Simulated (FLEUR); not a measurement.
## Collinear magnetic orders of PrTl with FLEUR

Wanted: the moments of PrTl and the energy of each order that was tried.

Program: FLEUR MaX-R8.1. Level of theory: PBE with U = 6.7 eV, J = 0.7 eV on Pr f; all-electron FLAPW, Dirac cores, scalar-relativistic bands. Results are calculated unless marked as measured.

### Step 1. The structure

It takes space group Pm-3m (No. 221, cubic). The conventional cell has a = 3.916 Å, b = 3.916 Å, c = 3.916 Å, α = 90.00°, β = 90.00°, γ = 90.00°. Pr has 8 Tl at 3.39 Å nearest. Nearest to Tl lie 8 Pr at 3.39 Å. Farther neighbours are not listed.

The cell comes from a database of computed structures and need not be the stable phase.

### Step 2. Order 1, typed as ferro +

The parallel start is the test of whether parallel moments hold. The U counters the self-interaction that shrinks the moments of a localised shell.

The file n_mmp_mat seeds the f occupations with whole cubic orbitals by Hund's first rule, so that the U acts from the first pass. inpgen writes inp.xml from crystal.txt; cutoffs, mixing, functional, smearing and local orbitals are then set in the file. The k list default-1 (kpts.xml, not shown) is a Γ-centred 6×6×6 mesh; where the ranks do not divide the number of points, some are split in two of half the weight.

inp.xml reads:

```
<?xml version="1.0" encoding="UTF-8" standalone="no"?>
<fleurInput fleurInputVersion="0.39">
   <comment>
      PrTl
   </comment>
   <calculationSetup>
      <cutoffs Kmax="3.6" Gmax="10.8" GmaxXC="10.8" numbands="0"/>
      <scfLoop itmax="130" minDistance="0.0001" maxIterBroyd="15" imix="Anderson" alpha="0.05" precondParam="0.0" spinf="2.0" sdNocoIR="T"/>
      <coreElectrons ctail="T" frcor="F" kcrel="0" coretail_lmax="0"/>
      <xcFunctional name="pbe" relativisticCorrections="F"/>
      <magnetism jspins="2"/>
      <soc l_soc="F" theta="0.0" phi="0.0" spav="F"/>
      <expertModes spex="0" secvar="F"/>
      <geometryOptimization l_f="F" forcealpha="1.0" forcemix="BFGS" epsdisp="0.00001" epsforce="0.00001"/>
      <ldaU l_linMix="F" mixParam="0.05" spinf="1.0"/>
   </calculationSetup>
   <cell>
      <bzIntegration valenceElectrons="26.0" mode="hist" fermiSmearingEnergy="0.00183747">
         <kPointListSelection listName="default-1"/>
         <xi:include xmlns:xi="http://www.w3.org/2001/XInclude" href="kpts.xml"> </xi:include>
      </bzIntegration>
      <xi:include xmlns:xi="http://www.w3.org/2001/XInclude" href="sym.xml"> </xi:include>
      <bulkLattice scale="1.0">
         <bravaisMatrix>
            <row-1>    7.3994694391031723     0.0000000000000000     0.0000000000000000</row-1>
            <row-2>    0.0000000000000000     7.3994694391031723     0.0000000000000000</row-2>
            <row-3>    0.0000000000000000     0.0000000000000000     7.3994694391031723</row-3>
         </bravaisMatrix>
      </bulkLattice>
   </cell>
   <atomSpecies>
      <species name="Praseodymi2.000" element="Pr" atomicNumber="59">
         <mtSphere radius="2.8" gridPoints="925" logIncrement="0.014"/>
         <atomicCutoffs lmax="10" lnonsphr="8"/>
         <electronConfig flipSpins="F">
            <coreConfig>(1s1/2) (2s1/2) (2p1/2) (2p3/2) (3s1/2) (3p1/2) (3p3/2) (4s1/2) (3d3/2) (3d5/2) (4p1/2) (4p3/2) (4d3/2) (4d5/2)</coreConfig>
            <valenceConfig>(5s1/2) (5p1/2) (5p3/2) (6s1/2) (4f5/2) (4f7/2)</valenceConfig>
            <stateOccupation state="(4f5/2)" spinUp="0.7857142857143" spinDown="0.5"/>
            <stateOccupation state="(4f7/2)" spinUp="1.7142857142857" spinDown="0.0"/>
         </electronConfig>
         <energyParameters s="6" p="6" d="5" f="4"/>
         <ldaU l="3" U="6.7" J="0.7" l_amf="F"/>
         <lo type="SCLO" l="0" n="5" eDeriv="0"/>
         <lo type="SCLO" l="1" n="5" eDeriv="0"/>
      </species>
      <species name="Thallium (Tl)" element="Tl" atomicNumber="81">
         <mtSphere radius="2.8" gridPoints="925" logIncrement="0.015"/>
         <atomicCutoffs lmax="10" lnonsphr="8"/>
         <electronConfig flipSpins="F">
            <coreConfig>(1s1/2) (2s1/2) (2p1/2) (2p3/2) (3s1/2) (3p1/2) (3p3/2) (4s1/2) (3d3/2) (3d5/2) (4p1/2) (4p3/2) (5s1/2) (4d3/2) (4d5/2) (4f5/2) (4f7/2) (5p1/2) (5p3/2)</coreConfig>
            <valenceConfig>(6s1/2) (5d3/2) (5d5/2) (6p1/2) (6p3/2)</valenceConfig>
            <stateOccupation state="(6p1/2)" spinUp="0.166667" spinDown="0.166667"/>
            <stateOccupation state="(6p3/2)" spinUp="0.333333" spinDown="0.333333"/>
         </electronConfig>
         <energyParameters s="6" p="6" d="6" f="5"/>
         <lo type="SCLO" l="2" n="5" eDeriv="0"/>
      </species>
   </atomSpecies>
   <atomGroups>
      <atomGroup species="Praseodymi2.000">
         <relPos label="                   1">.0000000000 .0000000000 .0000000000</relPos>
         <force calculate="T" relaxXYZ="TTT"/>
      </atomGroup>
      <atomGroup species="Thallium (Tl)">
         <relPos label="                   2">1.000/2.000 1.000/2.000 1.000/2.000</relPos>
         <force calculate="T" relaxXYZ="TTT"/>
      </atomGroup>
   </atomGroups>
   <output dos="F" band="F" slice="F">
      <bandDOS minEnergy="-.5*Htr" maxEnergy="0.5*Htr" sigma="0.015" storeEVData="T"/>
      <plotting iplot="0" polar="F">
         <plot TwoD="T" vec1="  1.0  0.0  0.0" vec2="  0.0  1.0  0.0" vec3="  0.0  0.0  1.0" zero="  0.0  0.0  0.0" file="plot"/>
      </plotting>
      <moessbauerParams electricFieldGradient="F" isomerShift="F" coreHyperfine="F" valenceHyperfine="F"/>
   </output>
</fleurInput>
```

crystal.txt reads:

```
PrTl
&input film=F cartesian=F /
3.91563060000  0.00000000000  0.00000000000
0.00000000000  3.91563060000  0.00000000000
0.00000000000  0.00000000000  3.91563060000
1.8897261246
1.0 1.0 1.0

2
59 0.00000000000  0.00000000000  0.00000000000 : 2.000
81 0.50000000000  0.50000000000  0.50000000000

&kpt div1=6 div2=6 div3=6 gamma=T /
```

The run is started by

```
$ OMP_NUM_THREADS=1 inpgen -f crystal.txt > inpgen.log  # inp.xml is then edited as shown
$ OMP_NUM_THREADS=1 mpirun -n 4 fleur_MPI > fleur.log
```

The log of the run:

```text
Welcome to FLEUR        (www.flapw.de)
      MaX-Release 8.1          (www.max-centre.eu)

 ========== k-point set info ==========
 Selected k-point list: default-1
 k-point list type: mesh
 6 x 6 x 6
 Number of k points: 20

 ------------Calculation Setup---------------------------
 Number of MPI-tasks      :            4
 Number of PE/node        :            4
 Number of OMP-threads    :            1
 k-points in parallel     :            4
 pe's per k-point         :            1
 No of k-point loops      :            5
 Eigenvalue solver        :       lapack
 Number of basis functions:          348
 Approximate size of matrices (H+S) per k-point:         0.002 GB
 --------------------------------------------------------
 Iteration:     1   Distance:      28.70329828 me/bohr^3
 Iteration:     2   Distance:      19.37997350 me/bohr^3
 Iteration:     3   Distance:      16.37994296 me/bohr^3
 Iteration:     4   Distance:      73.59698441 me/bohr^3
 Iteration:     5   Distance:      71.75501468 me/bohr^3
 Invalid elements in DFT+U matrix after mixing:
 Reset of history
 Iteration:     6   Distance:      65.01130657 me/bohr^3
 Iteration:     7   Distance:       8.02044101 me/bohr^3
 Iteration:     8   Distance:       3.47942220 me/bohr^3
 Iteration:     9   Distance:       2.14748000 me/bohr^3
 Iteration:    10   Distance:       5.48681885 me/bohr^3
[... 12 iterations left out ...]
 Iteration:    23   Distance:       0.01023446 me/bohr^3
 Iteration:    24   Distance:       0.00450086 me/bohr^3
 Iteration:    25   Distance:       0.00228934 me/bohr^3
 Iteration:    26   Distance:       0.00369174 me/bohr^3
 Iteration:    27   Distance:       0.00283302 me/bohr^3
 Iteration:    28   Distance:       0.00071916 me/bohr^3
 Iteration:    29   Distance:       0.00123600 me/bohr^3
 Iteration:    30   Distance:       0.00028732 me/bohr^3
 Iteration:    31   Distance:       0.00012946 me/bohr^3
 Iteration:    32   Distance:       0.00008186 me/bohr^3

 ********************************************************************
 Run finished successfully
 Stop message:
   all done
 ********************************************************************

--- out.xml (last complete iteration) ---
<iteration numberForCurrentRun="   32" overallNumber="   32">
         [... left out ...]
         <bandgap value="0.0033351489" units="eV"/>
         <sumValenceSingleParticleEnergies value="-3.0585087898" units="Htr"/>
         <FermiEnergy value="0.3327821159" units="Htr"/>
         <valenceDensity>
            <mtCharges spin="1">
               <mtCharge atomType="1" total="6.3677661" s="1.0443647" p="2.8791473" d="0.4065588" f="2.0367607"/>
               <mtCharge atomType="2" total="5.8660794" s="0.6094713" p="0.3822730" d="4.8686221" f="0.0045031"/>
            </mtCharges>
            <mtCharges spin="2">
               <mtCharge atomType="1" total="4.3411629" s="1.0401343" p="2.8741351" d="0.4059824" f="0.0199667"/>
               <mtCharge atomType="2" total="5.9030509" s="0.6168603" p="0.4139612" d="4.8669704" f="0.0042095"/>
            </mtCharges>
            <spinDependentCharge spin="1" total="13.9841173" interstitial="1.7502718" mtSpheres="12.2338454"/>
            <spinDependentCharge spin="2" total="12.0158827" interstitial="1.7716690" mtSpheres="10.2442138"/>
            <totalCharge value="26.0000000000"/>
         </valenceDensity>
         [... left out ...]
         <allElectronCharges>
            <spinDependentCharge spin="1" total="70.9841172" interstitial="1.7513418" mtSpheres="69.2327755"/>
            <spinDependentCharge spin="2" total="69.0158827" interstitial="1.7727450" mtSpheres="67.2431378"/>
            <totalCharge value="139.9999999712"/>
         </allElectronCharges>
         <magneticMomentsInMTSpheres units="muBohr">
            <globalMagMoment atomType="1" vec="0.00000   0.00000   2.02661"/>
            <localMagMoment atomType="1" vec="0.00000   0.00000   2.02661"/>
            <globalMagMoment atomType="2" vec="0.00000   0.00000  -0.03697"/>
            <localMagMoment atomType="2" vec="0.00000   0.00000  -0.03697"/>
         </magneticMomentsInMTSpheres>
         <moessbauerParams unitsHFF="kG" unitsIS="e/bohr^3" unitsEFG="Htr/bohr^2">
         </moessbauerParams>
         <totalEnergy value="   -29531.6154590313" units="Htr">
            <sumOfEigenvalues value="   -18219.6205692097">
               <coreElectrons value="-18216.5620604200"/>
               <valenceElectrons value="-3.0585087898"/>
            </sumOfEigenvalues>
            <densityCoulombPotentialIntegral value="-50898.6928789788"/>
            <densityEffectivePotentialIntegral value="-51681.7377617642"/>
            <chargeDenXCDenIntegral value="-598.6994997221"/>
            <FockExchangeEnergyValence value="0.0000000000"/>
            <FockExchangeEnergyCore value="0.0000000000"/>
            <atomTypeDependentContributions atomType="1">
               <electronNucleiInteractionDifferentMTs value="11255.4954481585"/>
               <MadelungTerm value="-31.2633387681"/>
            </atomTypeDependentContributions>
            <atomTypeDependentContributions atomType="2">
               <electronNucleiInteractionDifferentMTs value="25627.3455707130"/>
               <MadelungTerm value="-31.7200117695"/>
            </atomTypeDependentContributions>
            <dftUCorrection value="-0.1376570346"/>
            <tkbTimesEntropy value="0.0031381093"/>
            <freeEnergy value="-29531.6185971406"/>
            <extrapolationTo0K value="-29531.6170280860"/>
         </totalEnergy>
         <ldaUDensityMatrix>
            <densityMatrixFor spin="1" atomType="1" uIndex="1" l="3" U="6.70000000" J="0.70000000">
               (+0.13283,+0.00000) (+0.00000,+0.00000) (+0.00000,+0.00000) (+0.00000,+0.00000) (-0.16839,+0.00000) (+0.00000,+0.00000) (+0.00000,+0.00000)
               (+0.00000,+0.00000) (+0.66458,+0.00000) (+0.00000,+0.00000) (+0.00000,+0.00000) (+0.00000,+0.00000) (-0.31436,+0.00000) (+0.00000,+0.00000)
               (+0.00000,+0.00000) (+0.00000,+0.00000) (+0.21978,+0.00000) (+0.00000,+0.00000) (+0.00000,+0.00000) (+0.00000,+0.00000) (-0.16839,+0.00000)
               (+0.00000,+0.00000) (+0.00000,+0.00000) (+0.00000,+0.00000) (+0.00239,+0.00000) (+0.00000,+0.00000) (+0.00000,+0.00000) (+0.00000,+0.00000)
               (-0.16839,+0.00000) (+0.00000,+0.00000) (+0.00000,+0.00000) (+0.00000,+0.00000) (+0.21978,+0.00000) (+0.00000,+0.00000) (+0.00000,+0.00000)
               (+0.00000,+0.00000) (-0.31436,+0.00000) (+0.00000,+0.00000) (+0.00000,+0.00000) (+0.00000,+0.00000) (+0.66458,+0.00000) (+0.00000,+0.00000)
               (+0.00000,+0.00000) (+0.00000,+0.00000) (-0.16839,+0.00000) (+0.00000,+0.00000) (+0.00000,+0.00000) (+0.00000,+0.00000) (+0.13283,+0.00000)
            </densityMatrixFor>
            <densityMatrixFor spin="2" atomType="1" uIndex="1" l="3" U="6.70000000" J="0.70000000">
               (+0.00242,+0.00000) (+0.00000,+0.00000) (+0.00000,+0.00000) (+0.00000,+0.00000) (-0.00119,+0.00000) (+0.00000,+0.00000) (+0.00000,+0.00000)
               (+0.00000,+0.00000) (+0.00379,+0.00000) (+0.00000,+0.00000) (+0.00000,+0.00000) (+0.00000,+0.00000) (+0.00016,+0.00000) (+0.00000,+0.00000)
               (+0.00000,+0.00000) (+0.00000,+0.00000) (+0.00303,+0.00000) (+0.00000,+0.00000) (+0.00000,+0.00000) (+0.00000,+0.00000) (-0.00119,+0.00000)
               (+0.00000,+0.00000) (+0.00000,+0.00000) (+0.00000,+0.00000) (+0.00149,+0.00000) (+0.00000,+0.00000) (+0.00000,+0.00000) (+0.00000,+0.00000)
               (-0.00119,+0.00000) (+0.00000,+0.00000) (+0.00000,+0.00000) (+0.00000,+0.00000) (+0.00303,+0.00000) (+0.00000,+0.00000) (+0.00000,+0.00000)
               (+0.00000,+0.00000) (+0.00016,+0.00000) (+0.00000,+0.00000) (+0.00000,+0.00000) (+0.00000,+0.00000) (+0.00379,+0.00000) (+0.00000,+0.00000)
               (+0.00000,+0.00000) (+0.00000,+0.00000) (-0.00119,+0.00000) (+0.00000,+0.00000) (+0.00000,+0.00000) (+0.00000,+0.00000) (+0.00242,+0.00000)
            </densityMatrixFor>
         </ldaUDensityMatrix>
         <ldaUDensityMatrixConvergence>
            <distance spin="1" distance="0.000008"/>
            <distance spin="2" distance="0.000000"/>
         </ldaUDensityMatrixConvergence>
         <densityConvergence units="me/bohr^3">
            <chargeDensity spin="1" distance="0.0000774697"/>
            <chargeDensity spin="2" distance="0.0000170260"/>
            <overallChargeDensity distance="0.0000766944"/>
            <spinDensity distance="0.0000818588"/>
         </densityConvergence>
      </iteration>
```

Run time: 24 s. Hardware: 4 MPI ranks of Arm Neoverse V2, shared host; peak memory 0.25 GiB; 97 s of CPU time.

This step gave:

```yaml
free_energy: -803596.2801 eV
program_s_band_gap_on_this_mesh_in_a_metal_only_a_level_spacing: 0.003335 eV
magnetization: 1.968 μB
final_state: ferromagnetic
largest_moment: 2.027 μB
```

After 32 cycles the largest moment stands at 2.03 μB.

[end of part 1 of 3]

[Logs and program files are shortened in this print: banners, set-up blocks, solver, clock and traceback lines can be left out without a mark of their own.]

[Logs are printed without paths, hosts, clocks, repeated set-up lines and the standing remarks that a program may print on its own settings, such as how far it seeks lower states.]

[Hosts, paths, dates, database ids (printed as entryN), source tags and the programs' standing remarks are cut or masked in the printed files.]

[Where a cell is said to come from a database of computed structures, the database is the Materials Project.]
